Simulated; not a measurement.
# H_i (10-fold void) in C (Fd-3m): charge-transition levels and formation energies

Aim: at which Fermi levels does H_i (10-fold void) in C (Fd-3m) change its charge? The model is a cell of 128 host atoms with 1 H put in.

Program: an electronic-structure code. Level of theory: place-levels on PBEsol runs: charge-transition levels and formation energies with image-charge correction and potential alignment at the atomic sites; PAW set soft_1. Results are calculated unless marked as measured.

Experimental background.

“Fermi level pinning by defects can explain the large reported carbon 1s binding energy variations in diamond” (2019, arxiv:1902.02958) quotes from earlier work for C, diamond (bulk crystal): band gap (band gap, experimental literature value) 5.5 eV [literature value quoted in passing in the introduction; temperature not stated].

This is a report of a sequence of runs, with most program output left out.

**1. Starting point**

The cell holds 129 atoms: 128 C and 1 H. Its edges and angles: a = 10.052 Å, b = 10.052 Å, c = 10.052 Å, α = 60.0°, β = 60.0°, γ = 60.0°. It derives from C (space group Fd-3m). Nearest the centre at fractional (0.188, 0.688, 0.688): H129 at 0.00 Å, C61 at 1.54 Å, C55 at 1.54 Å, C31 at 1.54 Å, C63 at 1.54 Å, C54 at 1.78 Å, C56 at 1.78 Å, C62 at 1.78 Å.

The host's dielectric constants go in as inputs: 5.87 for the electrons alone, 5.87 with the ions, computed on the host (DFPT, PBEsol).

The cell's shortest repeat is 10.1 Å.

**2. Charge states**

A transition level is the Fermi level at which two charge states cost the same, so each charge needs its own total energy, at its own relaxed structure.

Random displacements of about 0.05 Å break the site symmetry at the start, so that the relaxation can reach a distorted minimum if there is one. Forces are taken at one point at (¼, ¼, ¼). The cell holds 1 electron more than the neutral one, with a uniform background that keeps it neutral on the whole.

The sampling was tested on the host first: at the k-points planned (1x1x1 shifted 0.25 0.25 0.25) its energy lies 0.034 eV an atom from the dense-mesh value, so the final energies take a denser sampling.

One of the inputs; charge, spin and start change from state to state.

qm1.relax/input.yaml

```yaml
crystal:
  lattice:
    - [0.0, 7.10752372, 7.10752372]
    - [7.10752372, 0.0, 7.10752372]
    - [7.10752372, 7.10752372, 0.0]
  atoms:
    - { symbol: C, position: [0.0, 0.0, 0.0] }
    - { symbol: C, position: [0.0625, 0.0625, 0.0625] }
[... 14 atom lines left out ...]
    - { symbol: C, position: [0.0, 0.5, 0.0] }
[... 5 atom lines left out ...]
    - { symbol: C, position: [0.0, 0.5, 0.75] }
    - { symbol: C, position: [0.0625, 0.5625, 0.8125] }
[... 4 atom lines left out ...]
    - { symbol: C, position: [0.0, 0.75, 0.5] }
    - { symbol: C, position: [0.0625, 0.8125, 0.5625] }
    - { symbol: C, position: [0.0, 0.75, 0.75] }
    - { symbol: C, position: [0.0625, 0.8125, 0.8125] }
[... 4 atom lines left out ...]
    - { symbol: C, position: [0.25, 0.0, 0.5] }
[... 11 atom lines left out ...]
    - { symbol: C, position: [0.25, 0.5, 0.0] }
[... 3 atom lines left out ...]
    - { symbol: C, position: [0.25, 0.5, 0.5] }
    - { symbol: C, position: [0.3125, 0.5625, 0.5625] }
    - { symbol: C, position: [0.25, 0.5, 0.75] }
    - { symbol: C, position: [0.3125, 0.5625, 0.8125] }
[... 4 atom lines left out ...]
    - { symbol: C, position: [0.25, 0.75, 0.5] }
    - { symbol: C, position: [0.3125, 0.8125, 0.5625] }
    - { symbol: C, position: [0.25, 0.75, 0.75] }
[... 21 atom lines left out ...]
    - { symbol: C, position: [0.5, 0.5, 0.5] }
[... 1 atom line left out ...]
    - { symbol: C, position: [0.5, 0.5, 0.75] }
[... 5 atom lines left out ...]
    - { symbol: C, position: [0.5, 0.75, 0.5] }
[... 35 atom lines left out ...]
    - { symbol: H, position: [0.1875, 0.6875, 0.6875] }
  host:
    repeats: [4, 4, 4]
    atoms:
      - { symbol: C, position: [0.0, 0.0, 0.0] }
      - { symbol: C, position: [0.25, 0.25, 0.25] }
total_charge: -1
basis:
  ecutwfc: 420
  xc_grid: 2
hamiltonian:
  xc: pbesol
  pseudopotentials: { kind: paw, paw: { folder: soft_1 }, xc_functional: pbe }
kpoints:
  mp_grid: { grid: [1, 1, 1], shift: [0.25, 0.25, 0.25] }
scf:
  occupations: { method: fixed }
  max_iter: 100
output:
  forces: true
  charged_corrections:
    epsilon: 5.87
    static_epsilon: 5.87
    defect_position: [0.1875, 0.6875, 0.6875]
relax:
  f_tol: 0.02
  max_steps: 80
  random_displacement: { amplitude: 0.05, seed: 17 }
checkpoint:
  write: "../qm1.relax.run"
  compress: false
  write_wavefunctions: true
  write_every: 100000
```

Command:

```sh
$ dft run input.yaml --threads 4 --pin off --max-ram 7536MiB --backend cpu --events-out ev --progress --plain --runs-dir out
```

The relaxed structure is kept and the sampling changed to a 2×2×2 shifted mesh.

The run of this state that the levels use, under PBEsol:

qm1.point/input.yaml

```yaml
crystal:
  checkpoint: "../qm1.relax.run"
  host: checkpoint
total_charge: -1
basis:
  ecutwfc: 420
  xc_grid: 2
hamiltonian:
  xc: pbesol
  pseudopotentials: { kind: paw, paw: { folder: soft_1 }, xc_functional: pbe }
kpoints:
  mp_grid: { grid: [2, 2, 2], shift: [0.5, 0.5, 0.5] }
scf:
  occupations: { method: fermi_dirac, width: 0.01 }
  max_iter: 100
output:
  forces: true
  eigenvalues: true
  charged_corrections:
    epsilon: 5.87
    static_epsilon: 5.87
    defect_position: [0.1875, 0.6875, 0.6875]
  eigenstates: { localisation: true }
  populations: true
  band_densities: [{ bands: [v1, v1] }, { bands: [c1, c1] }]
  write_density: true
  write_potential: true
  volumetric_format: npy
checkpoint:
  read: "../qm1.relax.run"
  write: "../qm1.point.run"
  compress: false
  write_wavefunctions: false
  write_every: 100000
```

Relaxations under PBEsol at one point at (¼, ¼, ¼); times on 4 threads of Arm Neoverse V1, shared host:

```
charge  moment (μB)  occupations    outcome  steps  largest displacement against the far atoms (Å)     time
    −1            0        fixed  converged      9                                            0.04  1.9 min
     0            1        fixed  converged      7                                            0.03  3.3 min
    +1            0        fixed  converged     13                                            1.01  2.8 min
```

Single points under PBEsol at a 2×2×2 shifted mesh; times on 4 threads of Arm Neoverse V1, shared host:

```
charge  moment (μB)  occupations    outcome     time
    −1            0  fermi-dirac  converged  2.1 min
     0            1  fermi-dirac  converged  3.8 min
    +1            0  fermi-dirac  converged  2.2 min
```

Distances (Å) from H129 to the nearest atoms after relaxation with PBEsol:

```
charge  moment (μB)      1.      2.      3.      4.      5.      6.
    −1            0  C 1.49  C 1.50  C 1.50  C 1.55  C 1.79  C 1.79
     0            1  C 1.54  C 1.54  C 1.54  C 1.55  C 1.80  C 1.80
    +1            0  C 1.17  C 1.19  C 1.60  C 1.69  C 1.98  C 1.99
```

**3. Placing the levels, PBEsol**

A charged cell interacts with its images and the background, and its potential has another zero than the host's. place-levels removes the first by a point-charge model, screened by the static dielectric constant since the ions have relaxed around the charge, and the second by comparing potentials at atoms far from the defect.

The host is a run of the defect-free crystal in the same cutoffs, grids and k-points, so that basis and sampling errors cancel in part in the differences. The host is run in a cell of 2 atoms on a matching mesh. Its band edges are searched through the zone by a band path, so the gap is smaller than, or equal to, that on the mesh. Chemical potentials are energies per atom of H (H2 molecule), run with the same functional and cutoff.

levels.point.yaml

```yaml
host:
  run: host.point.run
states: [qm1.point.run, q0_M1.point.run, qp1.point.run]
geometry_from:
  qm1.point.run: qm1.relax.run
  q0_M1.point.run: q0_M1.relax.run
  qp1.point.run: qp1.relax.run
  host.point.run: host.relax.run
chemical_potentials:
  H:
    energy: -15.609228
    dataset: "<sha256 of the dataset>"
epsilon: 5.87
static_epsilon: 5.87
vertical:
  - { from: qm1.point.run, to: qm1.point_neutral.run }
  - { from: qp1.point.run, to: qp1.point_neutral.run }
```

Command:

```sh
$ dft place-levels levels.point.yaml -- --threads 4 --pin off --max-ram 7536MiB
```

The job ended after 0.53 s (4 threads of Arm Neoverse V1, shared host).

Under PBEsol the gap is 4.02 eV, (+1/0) 2.08, (0/−1) 3.55 eV.

Levels between the charges placed, in eV above the valence top:

```
        gap (eV)  (+1/0)  (0/−1)
PBEsol      4.02    2.08    3.55
```

Corrections by state:

```
charge  moment (μB)  image terms and alignment (eV)  band filling (eV)  ε used  over the lowest of its charge, as the program ranks them, band filling apart (eV)
    +1          0.0                           0.416                  -    5.87                                                                              0.000
     0          1.0                           0.000                  -       -                                                                              0.000
    −1          0.0                           0.314                  -    5.87                                                                              0.000
```

The charged structures listed were also run neutral, and place-levels reads from each pair, by the potential or the spins, how wide the charge is by which they differ; that can be the carrier of either run.

```
charge  rms radius (Å)  spread where it is widest against the cell (Å)  wide from (Å)  reading
    +1             2.2                                            1.72           1.42     wide
    −1             2.4                                            1.40           1.42   narrow
```

The neutral runs of these pairs need not share the spin of the lowest neutral state, and very wide values only mean spread over the cell.

From the program's caveats on the states, each cut to its opening words:

- charge +1: it parts from the run at its places by a charge that spreads by about 1.7 Å along one vector (1.4 Å or more is wide), by its potential at epsilon 5.87, taken [...]

Chemical potentials of the elements' reference phases, run alike. Formation energy by charge state (elemental references; gap 4.02 eV):

```
charge  at valence top (eV)  at conduction bottom (eV)  correction included (eV)
    +1                 3.87                       7.89                      0.42
     0                 5.95                       5.95                      0.00
    −1                 9.50                       5.48                      0.31
```

Fermi level (eV), lowest formation energy (eV) and a bar from the least value:
```
     0.00       3.87 
     0.37       4.24 #####
     0.73       4.60 ###########
     1.10       4.97 ################
     1.46       5.33 #####################
     1.83       5.70 ##########################
     2.19       5.95 ##############################
     2.56       5.95 ##############################
     2.92       5.95 ##############################
     3.29       5.95 ##############################
     3.65       5.85 #############################
     4.02       5.48 #######################
```

**4. Effect of the sampling**

The relaxations' own energies give the levels at their sampling, for comparison.

levels.relax_mesh.yaml

```yaml
host:
  run: host.relax.run
states: [qm1.relax.run, q0_M1.relax.run, qp1.relax.run]
chemical_potentials:
  H:
    energy: -15.609228
    dataset: "<sha256 of the dataset>"
```

Command:

```sh
$ dft place-levels levels.relax_mesh.yaml -- --threads 4 --pin off --max-ram 7536MiB
```

The job ended after 0.18 s (4 threads).

Levels between neighbouring charges, in eV above the valence top:

```
                        gap (eV)  (+1/0)  (0/−1)
one point at (¼, ¼, ¼)      4.01    1.92    3.30
  a 2×2×2 shifted mesh      4.02    2.08    3.55
```

Going from one point at (¼, ¼, ¼) to a 2×2×2 shifted mesh moves the levels that carry no band-filling term by up to 0.25 eV and formation energies against the elements by up to 0.36 eV.

**5. Placing the levels, r2SCAN**

r2SCAN on the same structure is run to see how far the result rests on the functional, though not on the errors that semilocal functionals share.

qm1.r2scan/input.yaml

```yaml
crystal:
  checkpoint: "../qm1.relax.run"
  host: checkpoint
total_charge: -1
basis:
  ecutwfc: 500
  xc_grid: 2
hamiltonian:
  xc: r2scan
  pseudopotentials: { kind: paw, paw: { folder: soft_1 } }
kpoints:
  mp_grid: { grid: [2, 2, 2], shift: [0.5, 0.5, 0.5] }
scf:
  occupations: { method: fermi_dirac, width: 0.01 }
  max_iter: 100
output:
  forces: true
  eigenvalues: true
  charged_corrections:
    epsilon: 5.87
    static_epsilon: 5.87
    defect_position: [0.1875, 0.6875, 0.6875]
checkpoint:
  write: "../qm1.r2scan.run"
  compress: false
  write_wavefunctions: false
  write_every: 100000
```

Wall time 2 min (4 threads); peak memory 5.2 GiB; 7.7 min of CPU time.

levels.r2scan.yaml

```yaml
host:
  run: host.r2scan.run
  levels_from: { run: edges.r2scan.run }
states: [qm1.r2scan.run, q0_M1.r2scan.run, qp1.r2scan.run]
geometry_from:
  qm1.r2scan.run: qm1.relax.run
  q0_M1.r2scan.run: q0_M1.relax.run
  qp1.r2scan.run: qp1.relax.run
  host.r2scan.run: host.relax.run
chemical_potentials:
  H:
    energy: -15.945394
    dataset: "<sha256 of the dataset>"
```

Command:

```sh
$ dft place-levels levels.r2scan.yaml -- --threads 4 --pin off --max-ram 7536MiB
```

Run time: 0.42 s. Hardware: 4 threads.

Under r2SCAN the gap is 4.36 eV, (+1/0) 2.30, (0/−1) 3.88 eV.

**6. Side by side**

Levels between neighbouring charges, in eV above each run's own valence top:

```
                                                 gap (eV)  (+1/0)  (0/−1)  CPU time a state at this stage (restarts are quicker than cold starts)
                     PBEsol, 2×2×2 shifted mesh      4.02    2.08    3.55                                                                  10 min
r2SCAN on PBEsol structures, 2×2×2 shifted mesh      4.36    2.30    3.88                                                                  14 min
```

**7. What came out**

```
gap of the host                                                             : 4.02 eV (PBEsol)
level (plus 1/0)                                                            : 2.08 eV above the valence top
level (0/minus 1)                                                           : 3.55 eV above the valence top
lowest of the charges placed, just above the valence top (0.02 eV)          : +1
lowest of the charges placed, just below the conduction bottom (0.02 eV)    : −1
lowest formation energy at mid-gap of the charges run, elemental references : 5.88 eV
```

**Reading.** Of the charges placed (−1, 0 and +1), the lowest changes at 2.08 eV (+1/0) and 3.55 eV (0/−1) above the valence top, in a gap of 4.02 eV. Charges above +1 and below −1 were not placed, so these runs say nothing of levels that involve them. States placed: +1 at 0 μB; 0 at 1 μB; −1 at 0 μB. Other spin states or structures, where not listed, weren't placed. At charge +1 the atom put in ends up to 1.0 Å from its starting place, so the name tells the start alone and the levels can join different sites. H is taken at its element; compounds, which aren't counted here, bound the chemical potentials and would shift these formation energies. Going from one point at (¼, ¼, ¼) to a 2×2×2 shifted mesh moves the levels that carry no band-filling term by up to 0.25 eV and formation energies against the elements by up to 0.36 eV. Keep in mind: PBEsol makes the gap too small and tends to spread out bound carriers; force components of up to 0.25 eV/Å remain in a run at the final settings.

Computed beside measured:

```
                             quantity  measured           PBEsol           r2SCAN
band gap (least gap of the host) (eV)       5.5  4.02 (-1.48 eV)  4.36 (-1.14 eV)
```

Measured values from arxiv:1902.02958 (2019).

How well it matches: For the band gap, of the levels listed nearest comes r2SCAN (-1.14 eV, a clear miss) and farthest PBEsol (-1.48 eV, a clear miss). Local and semilocal functionals usually give gaps below the measured ones. Zero-point and thermal motion shift the measured gap.

[Logs are printed without paths, hosts, clocks, repeated set-up lines and the standing remarks that a program may print on its own settings, such as how far it seeks lower states.]

[Hosts, paths, dates, database ids (printed as entryN), source tags and the programs' standing remarks are cut or masked in the printed files.]

[Where a table of states has a column of steps, it counts the stored structures, which are thinned; the runs took as many ionic steps or more.]

[A defect's name tells the site on which it was built; relaxed atoms can leave that site.]

[For some hosts the program warned that the k-mesh of the response run may be too coarse for force constants and the static dielectric constant; such warnings are not shown here.]
